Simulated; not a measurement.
# SrAl2S4 (Cccm): K_Al, q = 0

One charge state (0) of a substitutional impurity in SrAl2S4 (Cccm), run in a cell of 56 host atoms with 1 Al taken out and 1 K put in.

Main program and level: unnamed code; plane-wave PAW DFT, PBEsol; relaxation and single points of a defect supercell.

This is a report of a sequence of runs, with most program output left out.

**1. Starting point**

The cell holds 56 atoms: 8 Sr, 15 Al, 1 K and 32 S. Its edges and angles: a = 14.695 Å, b = 11.978 Å, c = 11.937 Å, α = 75.8°, β = 52.2°, γ = 52.0°. It derives from SrAl2S4 (space group Cccm). Nearest the centre at fractional (0.619, 0.381, 0.620): K12 at 0.00 Å, S31 at 2.25 Å, S54 at 2.27 Å, S48 at 2.27 Å, S28 at 2.29 Å, Al14 at 2.95 Å, Al15 at 2.98 Å, S26 at 3.71 Å.

Known beforehand: the electronic dielectric constant, (5.15, 4.65, 4.64), and the static one, (9.32, 8.46, 7.92), from a response run on this crystal (DFPT, PBEsol) at that run's own cell.

The cell's shortest repeat is 11.8 Å.

**2. Relaxing the atoms, PBEsol**

Random displacements of about 0.05 Å break the site symmetry at the start, so that the relaxation can reach a distorted minimum if there is one. Forces are taken at one point at (¼, ¼, ¼).

Contents of q0.relax/input.yaml:

```yaml
crystal:
  lattice:
    - [0.0, 10.36681709, 10.41477452]
    - [5.91708563, 0.0, 10.41477452]
    - [5.91708563, 10.36681709, 0.0]
  atoms:
    - { symbol: Sr, position: [0.375, 0.875, 0.125] }
    - { symbol: Sr, position: [0.375, 0.875, 0.625] }
    - { symbol: Sr, position: [0.875, 0.375, 0.125] }
    - { symbol: Sr, position: [0.875, 0.375, 0.625] }
    - { symbol: Sr, position: [0.125, 0.625, 0.375] }
    - { symbol: Sr, position: [0.125, 0.625, 0.875] }
    - { symbol: Sr, position: [0.625, 0.125, 0.375] }
    - { symbol: Sr, position: [0.625, 0.125, 0.875] }
[... 44 atom lines left out ...]
    - { symbol: S, position: [0.41743096, 0.41743096, 0.33256904] }
    - { symbol: S, position: [0.41743096, 0.41743096, 0.83256904] }
    - { symbol: S, position: [0.91743096, 0.91743096, 0.33256904] }
    - { symbol: S, position: [0.91743096, 0.91743096, 0.83256904] }
  supercell: [1, 1, 1]
  defects: [{ substitution: { at: 11, symbol: K } }]
basis:
  ecutwfc: 420
  xc_grid: 2
hamiltonian:
  xc: pbesol
kpoints:
  mp_grid: { grid: [1, 1, 1], shift: [0.25, 0.25, 0.25] }
scf:
  occupations: { method: fixed }
  max_iter: 60
output:
  forces: true
  charged_corrections: { epsilon: [5.15, 4.65, 4.64], static_epsilon: [9.32, 8.46, 7.92] }
relax:
  f_tol: 0.02
  max_steps: 80
  random_displacement: { amplitude: 0.05, seed: 8577 }
checkpoint:
  write: "../q0.relax.run"
  compress: false
  write_wavefunctions: true
  write_every: 100000
```

Command:

```sh
> dft run input.yaml --threads 4 --pin off --max-ram 7536MiB --backend cpu --events-out ev --progress --plain --runs-dir out
```

The job ended after 2.1 min (4 threads of Arm Neoverse V1, shared host; peak memory 1.7 GiB).

The program's message: “Error: did not converge after 60 iterations: dr2 = 3.41e-2 (threshold 6.79e-5), under the density mixer `msr1`, which `scf.mixing.algorithm: auto` chose by the deck's other keys (type `scf.mixing.algo …”

**3. Relaxing the atoms**

The mend: a small smearing, so that levels that cross can share an electron.

q0.relax_smeared/input.yaml, as its differences from q0.relax/input.yaml of step 2:

```diff
@@ -72,3 +72,3 @@
 scf:
-  occupations: { method: fixed }
+  occupations: { method: fermi_dirac, width: 0.01 }
   max_iter: 60
@@ -82,3 +82,3 @@
 checkpoint:
-  write: "../q0.relax.run"
+  write: "../q0.relax_smeared.run"
   compress: false
```

Wall time 3.7 min (4 threads); peak memory 1.9 GiB.

The steps of the relaxation:

```tsv
step	energy less that of the first step (eV)	largest force component (eV/Å)
1	0.0000	3.8983
2	-2.7163	2.3037
3	-4.0605	1.1423
4	-4.6601	0.5686
5	-4.9272	0.3402
6	-5.1367	0.3006
7	-5.3279	0.3487
8	-4.8955	3.3237
9	-5.3967	0.3351
10	-5.4239	0.1856
11	-5.4377	0.0685
12	-5.4409	0.0400
13	-5.4404	0.0436
14	-5.4429	0.0271
15	-5.4467	0.0318
16	-5.4485	0.0249
17	-5.4490	0.0179
```

Relaxation steps 8, 13 were tried and not accepted.

The atoms that moved most (Å, from the sites as typed, ahead of the random displacement, the mean shift of all atoms taken out):

```tsv
atom	dx	dy	dz	length
S31	-0.998	-0.320	-0.040	1.049
K12	-0.058	-0.897	0.052	0.900
S48	0.298	0.175	0.181	0.391
S54	0.272	0.153	-0.166	0.354
Al15	-0.233	0.266	-0.005	0.353
Sr7	-0.110	-0.003	-0.251	0.274
S27	0.223	0.009	0.136	0.261
Sr3	-0.076	0.000	0.241	0.252
```

The largest force component ends at 0.0179 eV/Å, within the tolerance of 0.02 eV/Å. The energy fell by 5.45 eV, counted from the randomly displaced start.

Neighbours of K12 at the end:

```tsv
atom	distance (Å)
S31	2.725
S48	2.861
S54	2.894
S26	3.003
S28	3.038
Al14	3.216
Al15	3.446
S43	3.842
```

Among the atoms that came to bonding distance: S31–S27 2.11 Å (from 3.27).

**4. Single point on the relaxed structure**

Defect states can disperse in a cell of this size, so the energy is taken again at a 2×2×2 shifted mesh, on the relaxed structure. This run also reports how far each state near the gap is spread.

The sampling is now a 2×2×2 shifted mesh.

Contents of q0.point/input.yaml:

```yaml
crystal:
  checkpoint: "../q0.relax_smeared.run"
  host: checkpoint
basis:
  ecutwfc: 420
  xc_grid: 2
hamiltonian:
  xc: pbesol
kpoints:
  mp_grid: { grid: [2, 2, 2], shift: [0.5, 0.5, 0.5] }
scf:
  occupations: { method: fermi_dirac, width: 0.01 }
  max_iter: 60
output:
  forces: true
  eigenvalues: true
  charged_corrections:
    epsilon: [5.15, 4.65, 4.64]
    static_epsilon: [9.32, 8.46, 7.92]
    defect_position: [0.618609, 0.381391, 0.619814]
  eigenstates: { localisation: true }
  populations: true
  band_densities: [{ bands: [v1, v1] }, { bands: [c1, c1] }]
  write_density: true
  write_potential: true
  volumetric_format: npy
checkpoint:
  read: "../q0.relax_smeared.run"
  write: "../q0.point.run"
  compress: false
  write_wavefunctions: false
  write_every: 100000
```

The job ended after 84 s (4 threads; peak memory 4.9 GiB).

Under PBEsol at a 2×2×2 shifted mesh the largest force component on this structure is 0.04 eV/Å.

States next to the filling edge at the first k-point, on the run's own zero (eigenstates.tsv). The participation number counts the atoms that a state is spread over, of 56; bands count from 0.

```tsv
spin	band	energy (eV)	occupation	participation	largest share on	share
both	157	4.389	2.00	16.8	S54	0.12
both	158	4.410	2.00	15.8	S48	0.14
both	159	4.556	2.00	9.9	S48	0.21
both	160	4.622	2.00	8.9	S28	0.22
both	161	4.954	2.00	6.1	S48	0.30
both	162	5.180	2.00	4.1	S54	0.37
both	163	5.961	0.00	5.2	S31	0.30
both	164	8.408	0.00	22.7	Al16	0.11
both	165	8.473	0.00	38.5	Sr3	0.09
both	166	8.512	0.00	44.7	Sr7	0.05
both	167	8.608	0.00	46.7	Al20	0.04
```

Under PBEsol at the first k-point of a 2×2×2 shifted mesh, the highest filled state is spread over 4 of 56 atoms, and the lowest empty one, 0.78 eV above it, is spread over 5 of 56 atoms.

Valence electrons by atom (Löwdin), nearest atoms first, with the excess over far atoms of the same element, which can also hold differences between inequivalent host sites (the log counts sites from 0):

```tsv
atom	distance from the centre (Å)	electrons	excess
K12	0.90	8.255	-
S28	2.32	6.760	0.203
S54	2.59	6.825	0.269
S48	2.62	6.821	0.265
Al14	2.92	2.534	0.083
S31	3.21	6.380	-0.176
Al15	3.24	2.493	0.043
Sr8	3.58	8.331	0.013
```

Smooth density of the highest filled band in the ac plane at fractional y = 0.381, through the centre, with atoms of Sr and Al and K and S within 0.45 Å of it.

Values in Å⁻³, 13 rows by 16 columns, each cell a mean:
```
0.00 0.00 0.00 0.00 0.01 0.07 0.07 0.00 0.00 0.00 0.00 0.00 0.00 0.00 0.00 0.00
0.00 0.00 0.00 0.00 0.00 0.03 0.04 0.03 0.00 0.00 0.00 0.00 0.00 0.00 0.00 0.00
0.00 0.00 0.00 0.00 0.00 0.00 0.03 0.16 0.05 0.00 0.00 0.00 0.00 0.00 0.00 0.00
0.00 0.00 0.00 0.00 0.00 0.00 0.00 0.04 0.04 0.00 0.00 0.00 0.00 0.00 0.00 0.00
0.00 0.00 0.00 0.00 0.00 0.00 0.00 0.00 0.00 0.00 0.00 0.00 0.00 0.00 0.00 0.00
0.00 0.00 0.00 0.00 0.00 0.00 0.00 0.00 0.00 0.02 0.00 0.00 0.00 0.00 0.00 0.00
0.00 0.00 0.00 0.00 0.00 0.00 0.00 0.00 0.00 0.00 0.00 0.00 0.00 0.00 0.00 0.00
0.00 0.00 0.00 0.00 0.00 0.00 0.00 0.00 0.00 0.00 0.00 0.00 0.00 0.00 0.00 0.00
0.00 0.00 0.00 0.00 0.00 0.00 0.00 0.00 0.00 0.00 0.00 0.00 0.00 0.00 0.00 0.00
0.00 0.00 0.00 0.00 0.00 0.00 0.00 0.00 0.00 0.00 0.00 0.00 0.00 0.00 0.00 0.00
0.00 0.00 0.00 0.00 0.00 0.00 0.00 0.00 0.00 0.00 0.00 0.00 0.00 0.00 0.00 0.00
0.00 0.00 0.00 0.00 0.00 0.00 0.00 0.00 0.00 0.00 0.00 0.00 0.00 0.00 0.00 0.00
0.00 0.00 0.00 0.00 0.01 0.02 0.01 0.00 0.00 0.00 0.00 0.00 0.00 0.00 0.00 0.00
```
Columns run along a (14.7 Å), rows up along c (11.9 Å). Atoms in or near the plane, at fractional coordinates: Sr at (0.89, 0.11), Sr at (0.86, 0.62), Al at (0.60, 0.13), K at (0.58, 0.57), Al at (0.13, 0.13), Al at (0.12, 0.63), S at (0.15, 0.43), S at (0.16, 0.92), S at (0.92, 0.33), S at (0.91, 0.84), S at (0.42, 0.34), S at (0.39, 0.87).

Smooth density of the lowest empty band in the ac plane at fractional y = 0.381, through the centre, with atoms of Sr and Al and K and S within 0.45 Å of it.

Ten even steps from '0' (0.000 Å⁻³) to '9' (0.054 Å⁻³), each cell a mean:
```
00000000000000000000001231011000000000000
00000000000000000000001369400000000000000
00000000000000000000000138951000000000000
00000000000000000000000012442000000000000
00000000000000000000000000111000000000000
00000000000000000000000000000000000000000
00000000000000000000000000000000000000000
00000000000000000000000000000000000000000
00000000000000000000000000000000000000000
00000000000000000000000110000000000000000
00000000000000000000000133100000000000000
00000000000000000000000001100000000000000
00000000000000000000000111100000000000000
00000000000000000000000024432100000000000
00000000000000000000000002454210000000000
00000000000000000000000000012210000000000
00000000000000000000000000000000000000000
00000000000000000000000000000000000000000
00000000000000000000000000000000000000000
00000000000000000000000000000000000000000
00000000000000000000000000000000000000000
00000000000000000000000000000000000000000
00000000000000000000000001000000000000000
00000000000000000000000001110000000000000
```
Columns run along a (14.7 Å), rows up along c (11.9 Å). Atoms in or near the plane, at fractional coordinates: Sr at (0.89, 0.11), Sr at (0.86, 0.62), Al at (0.60, 0.13), K at (0.58, 0.57), Al at (0.13, 0.13), Al at (0.12, 0.63), S at (0.15, 0.43), S at (0.16, 0.92), S at (0.92, 0.33), S at (0.91, 0.84), S at (0.42, 0.34), S at (0.39, 0.87).

Valence density in the ac plane at fractional y = 0.381, through the centre, with atoms of Sr and Al and K and S within 0.45 Å of it. It is the smooth field of the valence electrons, not physical close to the nuclei.

Ten even steps from '0' (0.0 e/Å³) to '9' (3.6 e/Å³), each cell a mean:
```
00123221000000010000000012221000000000000
00012222100000122110000012221000000011000
00001223210000122321000001222100000122210
00000011110000012232100000011100000123221
10000000000000001222100000000000000012222
21000000000000000011100000000000000001122
11000000000000000000000000000000122100001
00000000000000000000000000000000256520000
00000000000000000000001221000000156563100
00000000000000000000002686200000015666200
00011000000000000000001489620000001344200
00122210000000000000000036631000000001100
00122221000000000000000001110000000000000
00012222100000011100000000000000000011000
00001222100000012221000000000000000122210
00000011100000012222100000000000000122221
10000000000000001223210000000000000012223
21000000000000000112210000000000000001223
11000000000000000000111000000000001100011
00000000000000000000000000000000014531000
00000000000000000000000000000000015766300
00000000000000000000000000000000002655620
00011100000000000000000011000000000146641
00112210000000000000000011110000000001221
```
Columns run along a (14.7 Å), rows up along c (11.9 Å). Atoms in or near the plane, at fractional coordinates: Sr at (0.89, 0.11), Sr at (0.86, 0.62), Al at (0.60, 0.13), K at (0.58, 0.57), Al at (0.13, 0.13), Al at (0.12, 0.63), S at (0.15, 0.43), S at (0.16, 0.92), S at (0.92, 0.33), S at (0.91, 0.84), S at (0.42, 0.34), S at (0.39, 0.87).

**5. A variation**

The first relaxation is repeated from undisplaced atoms, with a change in its input.

Contents of q0.try0/input.yaml:

```yaml
crystal:
  lattice:
    - [0.0, 10.36681709, 10.41477452]
    - [5.91708563, 0.0, 10.41477452]
    - [5.91708563, 10.36681709, 0.0]
  atoms:
    - { symbol: Sr, position: [0.375, 0.875, 0.125] }
    - { symbol: Sr, position: [0.375, 0.875, 0.625] }
[... 1 atom line left out ...]
    - { symbol: Sr, position: [0.875, 0.375, 0.625] }
[... 3 atom lines left out ...]
    - { symbol: Sr, position: [0.625, 0.125, 0.875] }
[... 3 atom lines left out ...]
    - { symbol: Al, position: [0.61860939, 0.38139061, 0.61981368] }
[... 1 atom line left out ...]
    - { symbol: Al, position: [0.38139061, 0.61860939, 0.88018632] }
    - { symbol: Al, position: [0.88139061, 0.11860939, 0.38018632] }
[... 10 atom lines left out ...]
    - { symbol: S, position: [0.32363615, 0.67636385, 0.59106717] }
[... 1 atom line left out ...]
    - { symbol: S, position: [0.82363615, 0.17636385, 0.59106717] }
[... 2 atom lines left out ...]
    - { symbol: S, position: [0.67636385, 0.32363615, 0.40893283] }
[... 11 atom lines left out ...]
    - { symbol: S, position: [0.91743096, 0.41743096, 0.33256904] }
[... 4 atom lines left out ...]
    - { symbol: S, position: [0.58256904, 0.58256904, 0.66743096] }
[... 3 atom lines left out ...]
    - { symbol: S, position: [0.58256904, 0.08256904, 0.66743096] }
[... 1 atom line left out ...]
    - { symbol: S, position: [0.41743096, 0.41743096, 0.83256904] }
[... 1 atom line left out ...]
    - { symbol: S, position: [0.91743096, 0.91743096, 0.83256904] }
  supercell: [1, 1, 1]
  defects: [{ substitution: { at: 11, symbol: K } }]
basis:
  ecutwfc: 420
  xc_grid: 2
hamiltonian:
  xc: pbesol
kpoints:
  mp_grid: { grid: [1, 1, 1], shift: [0.25, 0.25, 0.25] }
scf:
  occupations: { method: fermi_dirac, width: 0.01 }
  max_iter: 60
output:
  forces: true
  charged_corrections:
    epsilon: [5.15, 4.65, 4.64]
    static_epsilon: [9.32, 8.46, 7.92]
    defect_position: [0.618609, 0.381391, 0.619814]
relax:
  f_tol: 0.02
  max_steps: 40
  escape_saddle: false
```

It took 2.5 min on 4 threads; peak memory 1.9 GiB; 9.8 min of CPU time.

The change under test: symmetric start. Keys that steer the run, such as step limits, occupations and the start, can differ too, as the input shows.

Step by step:

```tsv
step	energy less that of the first step (eV)	largest force component (eV/Å)
1	0.0000	3.6813
2	-2.4469	2.1570
3	-3.6561	1.0497
4	-4.2057	0.5385
5	-4.4652	0.4080
6	-4.7408	0.4795
7	-4.9018	1.1208
8	-4.9554	0.6600
9	-4.9924	0.3076
10	-5.0075	0.1235
11	-5.0109	0.0186
12	-5.0109	0.0185
```

The atoms that moved most (Å):

```tsv
atom	dx	dy	dz	length
S31	-0.980	-0.314	-0.030	1.029
K12	-0.050	-0.888	0.163	0.904
S48	0.343	0.222	0.200	0.455
Al15	-0.227	0.249	-0.010	0.337
S54	0.240	0.131	-0.146	0.310
Sr7	-0.100	-0.005	-0.251	0.271
Sr3	-0.109	-0.008	0.227	0.252
S27	0.227	0.019	0.025	0.229
```

With the change (symmetric start) the relaxation ends 0.003 eV above the first, level with it.

From the caveats of place-levels on the PBEsol run of this state at a 2×2×2 shifted mesh, each cut to its opening words:

- charge 0: its displacements don't fall off away from the defect: farther atoms stand 0.049 Å off the host's places

The relaxation ends 89 meV an atom lower, with a largest force component of 0.019 eV/Å.

**6. Results**

```
charge                                                                 : 0
total moment                                                           : none, the run has no spin polarisation
energy gained in the first finished relaxation of this state as set up : 5.45 eV, from the randomly displaced start
largest displacement from the ideal sites                              : 1.05 Å
neighbours of K12                                                      : S 2.73, S 2.86, S 2.89, S 3.00, S 3.04, Al 3.22 Å
move of K12 off its site                                               : 0.90 Å
highest filled state at the first k-point                              : spread over 4 of 56 atoms
lowest empty state at the first k-point                                : 0.78 eV above it, spread over 5 of 56 atoms
```

In words: At charge 0 the cell relaxes by 5.45 eV from its start (a figure that depends in part on that start) in its first finished relaxation; after the last one (PBEsol) atoms stand up to 1.05 Å from the ideal sites; at the first k-point the highest filled state is spread over 4 of 56 atoms and the lowest empty one lies 0.78 eV above it. place-levels (PBEsol) holds charge 0 at 0 μB (lowest) and 2 μB (0.27 eV over the lowest), and puts (0/−1) at 1.02 eV above the valence top, with a gap of 3.80 eV. The energy fell by 5.449 eV from the randomly displaced start; against the sites as typed, S31 ends farthest off, by 1.05 Å, once the mean shift is taken out. K12 ends 0.90 Å from where it was put, so the defect's name tells the start alone. With the change (symmetric start) the relaxation ends 0.003 eV above the first, level with it. Fixed occupations did not converge here, and a width of 0.01 eV did. What this leaves open: PBEsol makes the gap too small and tends to spread out bound carriers.

[Logs are printed without paths, hosts, clocks, repeated set-up lines and the standing remarks that a program may print on its own settings, such as how far it seeks lower states.]

[Hosts, paths, dates, database ids (printed as entryN), source tags and the programs' standing remarks are cut or masked in the printed files.]

[A defect's name tells the site on which it was built; relaxed atoms can leave that site.]

[For some hosts the program warned that the k-mesh of the response run may be too coarse for force constants and the static dielectric constant; such warnings are not shown here.]
